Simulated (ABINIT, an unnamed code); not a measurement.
# TlBr (Pm-3m): modes at Γ and the response to a field, part 3 of 3

Which modes does TlBr (Pm-3m) have at the zone centre?

ABINIT 10.8.3; DFT LDA, scalar-relativistic, plane waves, PseudoDojo norm-conserving pseudopotentials.

So far, mean static dielectric tensor (ions relaxed, fixed cell): step 6 (zone-centre analysis) 39.9.

## (8) Cross-check with the unnamed code

The same cell goes through another code at the same cutoff. The files are of one family, but the unnamed code's library holds files of its own making for some heavy elements, so those for Tl may differ. Its k mesh is centred on Γ.

This step: DFT LDA, scalar-relativistic, plane waves, norm-conserving pseudopotentials of its library (PseudoDojo's, some remade) (unnamed code).

input.yaml reads:

```yaml
crystal:
  lattice:
    - [3.8389220922, 0.0, 0.0]
    - [0.0, 3.8389220922, 0.0]
    - [0.0, 0.0, 3.8389220922]
  atoms:
    - { symbol: Tl, position: [0.0, 0.0, 0.0] }
    - { symbol: Br, position: [0.5, 0.5, 0.5] }
kpoints:
  mp_grid: { grid: [6, 6, 6] }
hamiltonian:
  xc: lda
  pseudopotentials: { kind: nc, accuracy: standard }
scf:
  occupations: { method: fixed }
output:
  eigenvalues: true
basis:
  ecutwfc: 734.707
phonons:
  method: dfpt
  dielectric: true
  rigid_motions: translations
```

Launch:

```bash
dft run input.yaml --threads 2 --pin off --max-ram 4096MiB --backend cpu --events-out ev --progress --plain --runs-dir out
```

The log of the run:

```text
Warning: basis.ecutwfc = 734.707 eV is below the records' recommended 843.552974 eV, and the density's cutoff is lower with it unless basis.ecutrho_ratio is high enough to keep the records' density cutoff: compare with a run at a higher cutoff
Engine: dft, aarch64-unknown-linux-gnu
Pseudopotentials: kind: nc
Pseudopotential: Tl, nc, valence charge 13, recommended cutoff 843.552974 eV (normal), Tl.nc.paw (PseudoDojo's, or run here from an input of PseudoDojo's; its table is named by hamiltonian.pseudopotentials.accuracy)
Pseudopotential: Br, nc, valence charge 7, recommended cutoff 598.650497 eV (normal), Br.nc.paw (PseudoDojo's, or run here from an input of PseudoDojo's; its table is named by hamiltonian.pseudopotentials.accuracy)
Functional definition: SPW92
  exchange = slater_x
  correlation = pw_c
Crystal: 2 atoms, lattice volume = 56.575 Å³
Basis set: ecut = 734.707 eV, 2517 PW (Γ), exchange–correlation on 72×72×72 points (8 copies of the dense FFT grid, shifted against one another)
Bands: 14, of which v1, the nominal top of the filled ones, is band 10 counted from 1 (9 counted from 0)
Symmetry: 48 space group operations
k-points: 40 of 216 (irreducible under 8 space group operations, time reversal used)
Non-local potential: Tl, projectors of the file, l = 0: 2, l = 1: 2, l = 2: 2
Non-local potential: Br, projectors of the file, l = 0: 2, l = 1: 2, l = 2: 2
Initial density: superposition of atomic densities (chi_scale 0.1, normalization cell, long waves kept (reshape's long-wave potential 0.00 eV rms))
Initial wavefunctions: pseudopotential atomic-orbital guess
Functional: x = slater, c = lda
SCF iter   1: F=—  HF=-2082.491847 eV  |F-HF|=—  |Δ(HF+E_count)|=         —  Δρ=3.44e-2  dr2=1.26e0  ethr=3.10e-3  ⟨swp⟩=5.0  Hψ=2985  notcnv=0  defer=70
preconditioner: auto → none  [insulator: Δε(μ)=0.956 eV  Ē_g=13.709 eV  n_scr=6 (ndim 8)  ℏωp=22.1 eV  f_vac=0.000  ε∞_Penn≈3.6]
SCF iter   2: F=—  HF=-2082.046238 eV  |F-HF|=—  |Δ(HF+E_count)|=   4.46e-1  Δρ=1.01e-2  dr2=9.64e-2  ethr=3.10e-3  ⟨swp⟩=3.0  Hψ=1430  notcnv=0  defer=73
SCF iter   3: F=—  HF=-2082.013306 eV  |F-HF|=—  |Δ(HF+E_count)|=   3.29e-2  Δρ=2.91e-3  dr2=3.20e-3  ethr=4.82e-4  ⟨swp⟩=2.2  Hψ=1296  notcnv=0  defer=74
SCF iter   4: F=—  HF=-2082.012654 eV  |F-HF|=—  |Δ(HF+E_count)|=   6.52e-4  Δρ=6.23e-4  dr2=1.47e-4  ethr=1.60e-5  ⟨swp⟩=2.8  Hψ=829  notcnv=0  defer=74
SCF iter   5: F=—  HF=-2082.012645 eV  |F-HF|=—  |Δ(HF+E_count)|=   9.33e-6  Δρ=5.50e-5  dr2=1.23e-6  ethr=7.34e-7  ⟨swp⟩=2.1  Hψ=886  notcnv=0  defer=64
SCF iter   6: F=—  HF=-2082.012645 eV  |F-HF|=—  |Δ(HF+E_count)|=   7.72e-8  Δρ=1.36e-5  dr2=7.65e-8  ethr=6.16e-9  ⟨swp⟩=2.0  Hψ=924  notcnv=0  defer=11
SCF iter   7: F=—  HF=-2082.012645 eV  |F-HF|=—  |Δ(HF+E_count)|=   2.61e-8  Δρ=5.06e-6  dr2=1.06e-8  ethr=3.82e-10  ⟨swp⟩=2.0  Hψ=776  notcnv=0  defer=11
SCF iter   8: F=-2082.012645 eV  HF=-2082.012645 eV  |F-HF|=2.86e-11  |Δ(HF+E_count)|=   4.68e-9  Δρ=1.83e-7  dr2=3.47e-11  ethr=1.00e-12  ⟨swp⟩=9.9  Hψ=4805  notcnv=0
SCF 1 converged in 8 iterations: F = -2082.012645 eV  dr2 = 3.47e-11
DFPT response loops at Γ: preconditioner auto → none (the input reference at scf.mixing.eps_inf says where Resta's filter doesn't serve); β = 0.50; Broyden in place of MSR1
── the response to a field inside a basis, on 8×8×8 k-points: an SCF that follows is theirs, and a resumed run solves both again ──
Bands: 11, of which v1, the nominal top of the filled ones, is band 10 counted from 1 (9 counted from 0)
k-points: 20
Initial density: handed on by an earlier stage of this run
Initial wavefunctions: pseudopotential atomic-orbital guess (no wavefunctions were taken with the density)
Eigensolver: Dense (20 Hₖ)
SCF iter   1: F=—  HF=-2082.013363 eV  |F-HF|=—  |Δ(HF+E_count)|=         —  Δρ=1.38e-4  dr2=5.64e-6  ethr=1.00e-1
preconditioner: auto → none  [insulator: Δε(μ)=1.697 eV  Ē_g=10.929 eV  n_scr=6 (ndim 8)  ℏωp=22.1 eV  f_vac=0.000  ε∞_Penn≈5.1]
SCF iter   2: F=—  HF=-2082.013362 eV  |F-HF|=—  |Δ(HF+E_count)|=   7.30e-7  Δρ=6.76e-5  dr2=5.65e-7  ethr=2.82e-8
SCF iter   3: F=—  HF=-2082.013362 eV  |F-HF|=—  |Δ(HF+E_count)|=   7.04e-8  Δρ=3.54e-5  dr2=1.04e-7  ethr=2.82e-9
SCF iter   4: F=-2082.013362 eV  HF=-2082.013362 eV  |F-HF|=7.48e-9  |Δ(HF+E_count)|=   6.77e-8  Δρ=1.14e-5  dr2=1.07e-8  ethr=5.22e-10
SCF 1 converged in 4 iterations: F = -2082.013362 eV  dr2 = 1.07e-8
DFPT response loops at Γ: mixed as the last ones told, above
WARN: field response: ε∞ stands inside a basis, on 8×8×8 points; the force constants stand on the 6×6×6 k-mesh, whose period is 8.96 times the interband length at k = (0.0000, 0.0000, -0.5000), direct gap 1.370 eV, under 14: take them and everything formed from them as unconverged, and compare with a denser kpoints.mp_grid
SCF converged after 8 iterations
Free energy (F): -2082.012645 eV
Harris-Foulkes:  -2082.012645 eV  (|F-HF|=2.86e-11)
Internal energy: -2082.012645 eV  (E = F + TS)
E sigma→0 (E₀):  -2082.012645 eV
Fermi energy:    6.564304 eV
--- Per-component energies (eV) ---
  E_band       = -20.151554
  E_kinetic    = 972.825899
  E_local      = -1095.208262  (includes V_loc(G=0)·N_el)
  E_nonlocal   = -223.416267
  E_hartree    = 353.914152
  E_xc         = -656.354994
  E_vxc        = -382.181030  (∫ρ·V_xc dr)
  E_ewald      = -1433.773172
  E_smearing   = -0.000000  (= −TS)
  E_closure    = -0.000000  (closes the sum)
  Σ components = -2082.012645   (vs F -2082.012645, Δ=0.00e0)
--- Band table (eV; the first three rows and the last of 40) ---
  k-point 0: bands = [... 6 lower, 1.4737, 4.7720, 4.7720, 4.7720, 13.1313, 13.1313, 14.0172, 14.0172]
  k-point 1: bands = [... 6 lower, 1.1234, 4.9201, 4.9201, 5.0065, 11.7250, 13.2965, 13.5231, 13.5231]
  k-point 2: bands = [... 6 lower, 0.4900, 5.2451, 5.2451, 5.7261, 9.3931, 12.5803, 12.5803, 13.7323]
  k-point 39: bands = [... 6 lower, 3.6836, 4.1027, 4.1027, 4.1027, 8.0564, 8.0564, 8.0564, 19.8444]
--- Phonons (Γ-DFPT): 2 representative perturbations + reference, on 40 of 216 k-points (Σ response iterations 6) ---
  k mesh reduced under 8 symmetry operations, with k and −k counted as one. Each operation leaves every solved perturbation unchanged. A smaller set is not considered because the run solves the response to a homogeneous field
  ASR residual: 2.469e-4 → 0.000e0 eV/Å²; symmetrization residual: 2.138e-6 eV/Å²
  ASR residual per site (eV/Å²): 2.47e-4 5.92e-5
  Γ frequencies (cm⁻¹): 0.00 0.00 0.00 47.01 47.01 47.01
  ε∞ (high-frequency dielectric tensor):
        7.160618    -0.000000    -0.000000
       -0.000000     7.160618     0.000000
       -0.000000     0.000000     7.160618
  ε⁰ (static dielectric tensor: ions relaxed, cell fixed):
       41.112375    -0.000000    -0.000000
       -0.000000    41.112375     0.000000
       -0.000000     0.000000    41.112375
  ε⁰ − ε∞ (ionic part):
       33.951757    -0.000000    -0.000000
       -0.000000    33.951757     0.000000
       -0.000000     0.000000    33.951757
  softest optical mode at Γ: 47.01 cm⁻¹; the repairs (sum rule, projections) moved no ω² at Γ by more than (0.61 cm⁻¹)²
  Born effective charges Z* (e; rows j = field, columns β = displacement):
    site 0:
         2.22606   -0.00000    0.00000
         0.00000    2.22606    0.00000
         0.00000    0.00000    2.22606
    site 1:
        -2.22606    0.00000    0.00000
        -0.00000   -2.22606    0.00000
         0.00000   -0.00000   -2.22606
  Z* charge neutrality: 3.295e-3 e pre-enforcement
  solved inside a basis spanned on kpoints, on 8×8×8 k-points transformed towards the longest dipole: ε∞ is read to err by 2.5e-2, Z* by 1.7e-2 e (field_mesh: kpoints solves on kpoints); Z* is corrected for what the basis lacks
  optical modes at Γ without the LO–TO term, one row a degenerate level:
      ω (cm⁻¹)  modes    IR ((D/Å)²/amu)
         47.01      3             5.9704
  optical modes at Γ + LO–TO along q̂ = [1.0000, 0.0000, 0.0000]:
      ω (cm⁻¹)  modes    IR ((D/Å)²/amu)
         47.01      2             3.9802
        112.64      1             1.9901
  optical modes at Γ + LO–TO along q̂ = [0.0000, 1.0000, 0.0000]:
      ω (cm⁻¹)  modes    IR ((D/Å)²/amu)
         47.01      2             3.9802
        112.64      1             1.9901
  optical modes at Γ + LO–TO along q̂ = [0.0000, 0.0000, 1.0000]:
      ω (cm⁻¹)  modes    IR ((D/Å)²/amu)
         47.01      2             3.9802
        112.64      1             1.9901
```

Wall time 33 s (2 threads of Arm Neoverse N1, shared host); peak memory 0.51 GiB.

Numbers from this step:

| Item | Value |
| --- | --- |
| gap on the k-mesh | 1.370 eV |
| sum-rule residual before enforcement | 2.47e-4 eV/Å² |
| miss of the charge sum rule | 0.003295 e |
| estimated error of the dielectric tensor | 0.02452 |
| estimated error of the Born charges | 0.01667 e |
| highest optical zone-centre mode (no LO-TO term) | 47.01 cm⁻¹ |
| lowest optical zone-centre mode | 47.01 cm⁻¹ |
| mean high-frequency dielectric constant | 7.161 |
| largest Born charge in size (third of the trace) | 2.226 e |
| mean static dielectric constant | 41.11 |
| highest mode moved by the LO-TO term | 112.6 cm⁻¹ |

Transverse modes. Lines of the infrared spectrum (strongest = 100):

```csv
position (cm⁻¹),label,"IR intensity ((D/Å)²/amu), degenerate modes summed, relative"
47,T1u,100
```

The log warns that the force constants on this k mesh are to be taken as unconverged.

## (9) The two compared: ABINIT PseudoDojo and the unnamed code, library NC

Numbers from this step:

```yaml
root_mean_square_difference: 0.93 cm⁻¹
largest_difference: 0.93 cm⁻¹
```

Frequencies side by side, by row:

```
q (reciprocal lattice)  mode  ABINIT PseudoDojo (cm⁻¹)  unnamed, library NC (cm⁻¹)
                 0 0 0     1                         0                          0
                 0 0 0     2                         0                          0
                 0 0 0     3                         0                          0
                 0 0 0     4                     47.94                      47.01
                 0 0 0     5                     47.94                      47.01
                 0 0 0     6                     47.94                      47.01
```

The two runs side by side. Further quantities:

```
                                                                               quantity  ABINIT PseudoDojo  unnamed, library NC
                                                                                mean ε∞              7.125               7.161
largest Born charge in size (e; the first before, the second after the charge sum rule)              2.233               2.226
                                                       summed IR intensity ((D/Å)²/amu)              6.002                5.97
```

At the zone centre the largest difference (acoustic modes at Γ apart) is 2 % of the highest mode.

## (10) Outcome

```yaml
space_group_after_relaxation: Pm-3m
volume_per_atom: 28.3 Å³
highest_optical_zone_centre_mode_no_lo_to_term: 47.9 cm⁻¹
highest_mode_moved_by_the_lo_to_term: 113.5 cm⁻¹
mean_high_frequency_dielectric_constant: 7.12
largest_born_charge_in_size_third_of_the_trace: 2.23 e
mean_static_dielectric_constant: 39.9
imaginary_optical_modes_at_the_zone_centre_no_q_mesh_in_this_session: none
largest_difference_from_dft_library_nc: 0.93 cm⁻¹
```

**Reading.** At the LDA level the optical modes of TlBr (Pm-3m) at the zone centre (no LO-TO term) lie at 48 cm⁻¹. Along the directions run, the highest mode that the macroscopic field moves lies at 114 cm⁻¹. Lattice motion raises the mean dielectric constant from 7.125 to 39.94. The Born charge of Tl is 2.233 e against a formal charge of +1: displacements drive charge along the bonds, a mark of mixed ionic and covalent bonding and of large LO-TO splittings. The Lyddane-Sachs-Teller relation holds: (ωLO/ωTO)² is 5.61 and ε₀/ε∞ is 5.61. ABINIT PseudoDojo and the unnamed code, library NC agree to 0.93 cm⁻¹ (2 % of the highest mode compared) on all solved modes but the acoustic ones at Γ, without the LO-TO term. These are harmonic frequencies at zero temperature: anharmonic shifts and linewidths and thermal expansion are left out. Spin-orbit coupling is left out, which can matter for the heavy elements here. The unnamed code warns that the cutoff lies 13 % under the one recommended for these files; agreement at one cutoff is not convergence. The unnamed code's log warns that force constants on this k mesh are to be taken as unconverged.

[Host names and launcher messages were left out of these logs when they were recorded.]

[Logs are printed without paths, hosts, clocks, repeated set-up lines and the standing remarks that a program may print on its own settings, such as how far it seeks lower states.]

[Hosts, paths, dates, database ids (printed as entryN), source tags and the programs' standing remarks are cut or masked in the printed files.]
